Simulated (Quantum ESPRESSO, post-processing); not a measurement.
# Al(100) under a row of overlayers, part 8 of 8

Wanted: work-function changes of Al(100) along a row of adsorbates.

Quantum ESPRESSO 7.5; plane-wave DFT, PBE, GBRV ultrasoft pseudopotentials.

So far. Step 10 (Projections on atomic orbitals, O overlayer): The atomic orbitals miss 1.3 % of the occupied states; for empty states the projections can miss much more. Step 11 (Relaxing the ions, Cl overlayer): The relaxation lowers the energy by 293 meV an atom. On the free atoms the largest force ends at 0.002 eV/Å.

## (12) Self-consistent run, Cl overlayer

Contents of Cl.esm.in:

```
&control
  prefix = 'Cl.esm'
  outdir = './out'
  pseudo_dir = './pseudo'
  calculation = 'scf'
  tprnfor = .true.
/
&system
  ibrav = 0
  nat = 6
  ntyp = 2
  ecutwfc = 40
  ecutrho = 200
  occupations = 'smearing'
  smearing = 'mv'
  degauss = 0.02
  assume_isolated = 'esm'
  esm_bc = 'bc1'
/
&electrons
  conv_thr = 1e-07
  mixing_beta = 0.4
  electron_maxstep = 120
  mixing_mode = 'local-TF'
/
ATOMIC_SPECIES
  Al  26.9815  al_pbe_v1.uspp.F.UPF
  Cl  35.4500  cl_pbe_v1.4.uspp.F.UPF
CELL_PARAMETERS angstrom
  2.86378246380552 0.00000000000000 0.00000000000000
  0.00000000000000 2.86378246380552 0.00000000000000
  0.00000000000000 0.00000000000000 27.10000000000000
ATOMIC_POSITIONS crystal
  Al  0.000000000000 0.000000000000 -0.176979020450
  Al  0.500000000000 0.500000000000 -0.102255773150
  Al  0.000000000000 0.000000000000 -0.027532525950
  Al  0.500000000000 0.500000000000 0.045358577950
  Al  0.000000000000 0.000000000000 0.116224110650
  Cl  0.500000000000 0.500000000000 0.176979020450
K_POINTS automatic
  8 8 1 0 0 0
```

On the command line:

```
> OMP_NUM_THREADS=1 mpirun -n 2 pw.x -nk 2 -in Cl.esm.in > Cl.esm.out
```

The log of the run:

```text
[banner, memory and clock lines left out]
Program PWSCF v.7.5 starts
[citation notice left out]

[...]
Message from routine setup:
[...]
bravais-lattice index     =            0
     lattice parameter (alat)  =       5.4118  a.u.
     unit-cell volume          =    1499.8435 (a.u.)^3
     number of atoms/cell      =            6
     number of atomic types    =            2
     number of electrons       =        22.00
     number of Kohn-Sham states=           15
     kinetic-energy cutoff     =      40.0000  Ry
     charge density cutoff     =     200.0000  Ry
     scf convergence threshold =      1.0E-07
     mixing beta               =       0.4000
     number of iterations used =            8  local-TF  mixing
     Exchange-correlation=  SLA  PW   PBX  PBC
                           (   1   4   3   4   0   0   0)

     Effective Screening Medium Method
     Boundary Conditions: Vacuum-Slab-Vacuum
     total charge in unit cell        =   0.0000
     grid points for fit at edges     =        4

[...]
PseudoPot. # 1 for Al read from file:
     ./pseudo/al_pbe_v1.uspp.F.UPF
     Pseudo is Ultrasoft + core correction, Zval =  3.0
     Generated by new atomic code, or converted to UPF format
     Using radial grid of  893 points,  3 beta functions with:
                l(1) =   0
                l(2) =   1
                l(3) =   2
     Q(r) pseudized with  8 coefficients,  rinner =    0.900   0.900   0.900
                                                       0.900   0.900

     PseudoPot. # 2 for Cl read from file:
     ./pseudo/cl_pbe_v1.4.uspp.F.UPF
     Pseudo is Ultrasoft + core correction, Zval =  7.0
     Generated by new atomic code, or converted to UPF format
     Using radial grid of  909 points,  6 beta functions with:
                l(1) =   0
                l(2) =   0
                l(3) =   1
                l(4) =   1
                l(5) =   2
                l(6) =   2
     Q(r) pseudized with  8 coefficients,  rinner =    1.300   1.300   1.300
                                                       1.300   1.300

     atomic species   valence    mass     pseudopotential
     Al                3.00    26.98150     Al( 1.00)
     Cl                7.00    35.45000     Cl( 1.00)

      8 Sym. Ops. (no inversion) found

[...]
number of k points=    15  Marzari-Vanderbilt smearing, width (Ry)=  0.0200
[...]
Dense  grid:    71623 G-vectors     FFT dimensions: (  25,  25, 240)

     Smooth grid:    51267 G-vectors     FFT dimensions: (  24,  24, 216)

     Initial potential from superposition of free atoms

     starting charge      21.9877, renormalised to      22.0000

     negative rho (up, down):  1.418E-02 0.000E+00
     Starting wfcs are   24 randomized atomic wfcs

     per-process dynamical memory:    60.9 Mb

     Self-consistent Calculation

     iteration #  1     ecut=    40.00 Ry     beta= 0.40
     Davidson diagonalization with overlap
     ethr =  1.00E-02,  avg # of iterations =  4.9

     negative rho (up, down):  1.488E-02 0.000E+00

     total energy              =     -66.66147848 Ry
     estimated scf accuracy    <       0.32886007 Ry

     iteration #  2     ecut=    40.00 Ry     beta= 0.40
[...]
negative rho (up, down):  1.521E-02 0.000E+00

[...]
total energy              =     -66.77973370 Ry
     estimated scf accuracy    <       0.24340008 Ry

     iteration #  3     ecut=    40.00 Ry     beta= 0.40
[...]
negative rho (up, down):  1.534E-02 0.000E+00

[...]
total energy              =     -66.78359971 Ry
     estimated scf accuracy    <       0.12730216 Ry

     iteration #  4     ecut=    40.00 Ry     beta= 0.40
[...]
negative rho (up, down):  1.410E-02 0.000E+00

[...]
total energy              =     -66.81614338 Ry
     estimated scf accuracy    <       0.09255881 Ry

     iteration #  5     ecut=    40.00 Ry     beta= 0.40
[...]
negative rho (up, down):  1.283E-02 0.000E+00

[...]
total energy              =     -66.80750806 Ry
     estimated scf accuracy    <       0.06413861 Ry

     iteration #  6     ecut=    40.00 Ry     beta= 0.40
[...]
negative rho (up, down):  1.402E-02 0.000E+00

[...]
total energy              =     -66.81633824 Ry
     estimated scf accuracy    <       0.00778692 Ry

[...]
iteration # 28     ecut=    40.00 Ry     beta= 0.40
[...]
negative rho (up, down):  1.432E-02 0.000E+00

[...]
total energy              =     -66.83099570 Ry
     estimated scf accuracy    <       0.00000020 Ry

     iteration # 29     ecut=    40.00 Ry     beta= 0.40
[...]
negative rho (up, down):  1.429E-02 0.000E+00

[...]
total energy              =     -66.83100346 Ry
     estimated scf accuracy    <       0.00000013 Ry

     iteration # 30     ecut=    40.00 Ry     beta= 0.40
[...]
negative rho (up, down):  1.429E-02 0.000E+00

[...]
total energy              =     -66.83100233 Ry
     estimated scf accuracy    <       0.00000015 Ry

     iteration # 31     ecut=    40.00 Ry     beta= 0.40
[...]
negative rho (up, down):  1.428E-02 0.000E+00

[...]
End of self-consistent calculation

          k = 0.0000 0.0000 0.0000 (  6479 PWs)   bands (ev):

   -22.4458 -15.3099 -14.4252 -13.0300 -11.3153  -9.3916  -7.1433  -6.9892
    -6.9892  -4.1683  -1.9453  -0.5456  -0.2524   0.1533   1.2726

          k = 0.0000 0.1250 0.0000 (  6455 PWs)   bands (ev):

   -22.2840 -15.0333 -14.1558 -12.7762 -11.0796  -9.1634  -8.2085  -6.8850
    -6.8825  -3.8949  -2.1639  -1.5959  -1.3165  -0.1863  -0.0823

[...]
the Fermi energy is    -4.3184 ev

!    total energy              =     -66.83100423 Ry
     estimated scf accuracy    <       0.00000005 Ry
     smearing contrib. (-TS)   =      -0.00050810 Ry
     internal energy E=F+TS    =     -66.83049613 Ry

     The total energy is F=E-TS. E is the sum of the following terms:
     one-electron contribution =    1594.70346269 Ry
     hartree contribution      =    -795.94324115 Ry
     xc contribution           =     -30.91177728 Ry
     ewald contribution        =    -834.67894039 Ry

     convergence has been achieved in  31 iterations

     negative rho (up, down):  1.428E-02 0.000E+00

     Forces acting on atoms (cartesian axes, Ry/au):

     atom    1 type  1   force =     0.00000000    0.00000000   -0.00237961
     atom    2 type  1   force =     0.00000000    0.00000000    0.00355023
     atom    3 type  1   force =     0.00000000    0.00000000   -0.00100981
     atom    4 type  1   force =     0.00000000    0.00000000   -0.00008708
     atom    5 type  1   force =     0.00000000    0.00000000   -0.00001884
     atom    6 type  2   force =     0.00000000    0.00000000   -0.00003740

     Total force =     0.004393     Total SCF correction =     0.000499
     SCF correction compared to forces is large: reduce conv_thr to get better values

[...]
```

Elapsed: 66 s, on 2 MPI ranks of Intel Xeon Platinum 8375C at 2.90GHz (Ice Lake), shared host; peak memory 0.45 GiB.

This step gave:

- free energy: -909.2821 eV
- Fermi energy: -4.318 eV
- vacuum line at the lower end of the cell, over the Fermi level: 4.220 eV
- vacuum line at the upper end of the cell, over the Fermi level: 4.417 eV

The potential energy, planar mean oscillates, so the rows of the table below give means over windows of 1.98 Å about each position, cut where the curve ends. Its maxima inside the range that stand out by 2 % of the span (Å: eV): -3.8: -2.06, -1.8: -2.04, 0.2: -2.35, 2.1: -2.72, 4.1: -4.86. Its minima: -4.7: -11.8, -2.8: -12.0, -0.8: -11.9, 1.2: -12.2, 3.2: -12.8, 4.7: -18.1.

Electrostatic potential energy of an electron; zero at the Fermi level. The potential energy, planar mean by z; means over each step:

```csv
z (Å),"potential energy, planar mean (eV)"
-12.56,4.22
-10.58,4.22
-8.60,4.21
-6.62,3.09
-4.64,-6.60
-2.66,-6.90
-0.68,-6.93
1.30,-7.13
3.28,-8.10
5.26,-6.26
7.24,4.36
9.22,4.42
11.20,4.42
13.18,4.42
```

The covered face stands at 4.42 eV against 4.20 eV when clean.

Inside the slab this potential holds the local part of the pseudopotentials, which can be repulsive at the nuclei; only its value in the vacuum has a meaning of its own.

## (13) Projections on atomic orbitals, Cl overlayer

Contents of Cl.pdos.in:

```
&projwfc
  prefix = 'Cl.esm'
  outdir = './out'
  filpdos = 'Cl.pdos'
  Emin = -12.318
  Emax = -0.318
  DeltaE = 0.1
  ngauss = 0
  degauss = 0.01
/
```

On the command line:

```
> OMP_NUM_THREADS=1 mpirun -n 2 projwfc.x -in Cl.pdos.in > Cl.pdos.out
```

The log of the run:

```text
[banner, memory and clock lines left out]
Program PROJWFC v.7.5 starts

          URL

     ./out/Cl.esm.save/

     IMPORTANT: XC functional enforced from input :
     Exchange-correlation= PBE
                           (   1   4   3   4   0   0   0)
     Any further DFT definition will be discarded
     Please, verify this is what you really want

     negative rho (up, down):  1.428E-02 0.000E+00

     Gaussian broadening (read from input): ngauss,degauss=   0    0.010000

     Calling projwave ....

  Problem Sizes
  natomwfc =           24
  nbnd     =           15
  nkstot   =           15
  npwx     =         3298
  nkb      =           63

     Atomic states used for projection
     (read from pseudopotential files):

     state #   1: atom   1 (Al ), wfc  1 (l=0 m= 1)
     state #   2: atom   1 (Al ), wfc  2 (l=1 m= 1)
     state #   3: atom   1 (Al ), wfc  2 (l=1 m= 2)
     state #   4: atom   1 (Al ), wfc  2 (l=1 m= 3)
     state #   5: atom   2 (Al ), wfc  1 (l=0 m= 1)
     state #   6: atom   2 (Al ), wfc  2 (l=1 m= 1)
     state #   7: atom   2 (Al ), wfc  2 (l=1 m= 2)
     state #   8: atom   2 (Al ), wfc  2 (l=1 m= 3)
     state #   9: atom   3 (Al ), wfc  1 (l=0 m= 1)
     state #  10: atom   3 (Al ), wfc  2 (l=1 m= 1)
     state #  11: atom   3 (Al ), wfc  2 (l=1 m= 2)
     state #  12: atom   3 (Al ), wfc  2 (l=1 m= 3)
     state #  13: atom   4 (Al ), wfc  1 (l=0 m= 1)
     state #  14: atom   4 (Al ), wfc  2 (l=1 m= 1)
     state #  15: atom   4 (Al ), wfc  2 (l=1 m= 2)
     state #  16: atom   4 (Al ), wfc  2 (l=1 m= 3)
     state #  17: atom   5 (Al ), wfc  1 (l=0 m= 1)
     state #  18: atom   5 (Al ), wfc  2 (l=1 m= 1)
     state #  19: atom   5 (Al ), wfc  2 (l=1 m= 2)
     state #  20: atom   5 (Al ), wfc  2 (l=1 m= 3)
     state #  21: atom   6 (Cl ), wfc  1 (l=0 m= 1)
     state #  22: atom   6 (Cl ), wfc  2 (l=1 m= 1)
     state #  23: atom   6 (Cl ), wfc  2 (l=1 m= 2)
     state #  24: atom   6 (Cl ), wfc  2 (l=1 m= 3)

[... projections of each state ...]
Lowdin Charges:

     Atom #   1: total charge =   2.9545, s =  1.0892,
     Atom #   1: total charge =   2.9545, p =  1.8653, pz=  0.5739, px=  0.6457, py=  0.6457,
     Atom #   2: total charge =   2.9486, s =  0.9250,
     Atom #   2: total charge =   2.9486, p =  2.0236, pz=  0.6750, px=  0.6743, py=  0.6743,
     Atom #   3: total charge =   2.9748, s =  0.9254,
     Atom #   3: total charge =   2.9748, p =  2.0494, pz=  0.6793, px=  0.6851, py=  0.6851,
     Atom #   4: total charge =   2.9768, s =  0.8880,
     Atom #   4: total charge =   2.9768, p =  2.0889, pz=  0.7261, px=  0.6814, py=  0.6814,
     Atom #   5: total charge =   2.7057, s =  0.9637,
     Atom #   5: total charge =   2.7057, p =  1.7420, pz=  0.5166, px=  0.6127, py=  0.6127,
     Atom #   6: total charge =   7.1454, s =  1.8492,
     Atom #   6: total charge =   7.1454, p =  5.2963, pz=  1.7822, px=  1.7570, py=  1.7570,
     Spilling Parameter:   0.0134

Note: The following floating-point exceptions are signalling: IEEE_DIVIDE_BY_ZERO IEEE_UNDERFLOW_FLAG IEEE_DENORMAL
Note: The following floating-point exceptions are signalling: IEEE_DIVIDE_BY_ZERO IEEE_UNDERFLOW_FLAG IEEE_DENORMAL
```

Elapsed: 1.7 s, on 2 MPI ranks; peak memory 0.15 GiB; 3 s of CPU time.

Read from the output:

| Item | Value |
| --- | --- |
| spilling of the projection | 0.0134 |

Projected DOS an atom over height of the atomic layer and energy from the Fermi level. Columns are the atomic layers from the bottom up.

Ten even steps from '_' (0.06 states/eV) to '@' (1.24 states/eV), each cell a mean:
```
--..::::--__
--::::::--__
==::::::::__
::--..::--__
==..::....__
::::==--..__
==::::::::__
==..::....::
::::..::..==
--::::::__**
--==--==::##
..__..____++
::--==--..**
....__..__==
::....::__@@
..::....__++
..........##
..::::::::**
........::##
__........++
....____..--
__......::==
```
Columns: height of the atomic layer (Å) from -4.80 to 4.80 (not evenly spaced); rows upwards: energy from the Fermi level (eV) from -8.00 to 1.40.

The atomic orbitals miss 1.3 % of the occupied states; for empty states the projections can miss much more.

## (14) The series side by side

Against the clean face, with Pauling's electronegativity for orientation:

```csv
overlayer,electronegativity,height over the top plane (Å),change of work function (eV)
H,2.2,0.72,-0.29
O,3.44,0.58,-0.35
Cl,3.16,1.65,+0.22
```

All levels:

```csv
level,covered face (eV),bare face (eV),CPU time (s)
clean,4.198,4.198,50.25
H,3.91,4.248,73.56
O,3.843,4.299,142.5
Cl,4.417,4.22,130.8
```

## (15) Worked from the printed numbers

Under O the faces differ by -0.46 eV. By the Helmholtz relation p = −Δφ A/180.95 = +0.0206 e Å a cell, or +0.10 D.

## (16) Outcome

```yaml
work_function_of_the_clean_face: 4.20 eV
change_under_h: -0.29 eV
change_under_o: -0.35 eV
change_under_cl: +0.22 eV
```

**Reading.** On a clean face of 4.20 eV the changes run from -0.35 eV (O) to +0.22 eV (Cl) (PBE, GBRV ultrasoft). Electronegativity alone doesn't order the changes: height, charge transfer and the push-back of the metal's own spill-out all enter the dipole. Of 4 overlayers planned, 3 are shown; the others were not run or did not converge. O lowers the work function although electronegative. The bare face moves by 0.10 eV over the row; it should not move at all, so the changes above are uncertain by about as much. Full 1×1 monolayers on one site are model structures; at this coverage neighbours depolarise each other, and real layers may take other sites or reconstruct. The upper layers were relaxed under PBE at the tabulated lattice constant.

Computed beside measured:

| quantity | measured | PBE, GBRV ultrasoft, clean |
| --- | --- | --- |
| work function (clean (100) face) (eV) | 4.32 | 4.20 (-0.12 eV) |

Measured values from arxiv:1702.08515 (2017).

Verdict: The work function is off by -0.12 eV: good agreement. The grades are ours: good and fair within 3 and 7 % for the work function. Other measurements of the same face can differ from the value quoted by 0.1 to 0.2 eV.

[Logs are printed without paths, hosts, clocks, repeated set-up lines and the standing remarks that a program may print on its own settings, such as how far it seeks lower states.]

[Hosts, paths, dates, database ids (printed as entryN), source tags and the programs' standing remarks are cut or masked in the printed files.]

[Maps of the electrostatic potential energy from the unnamed code leave out the sawtooth potential of an applied field or a dipole correction, so their vacuum need not be flat; planar profiles and work functions include it.]
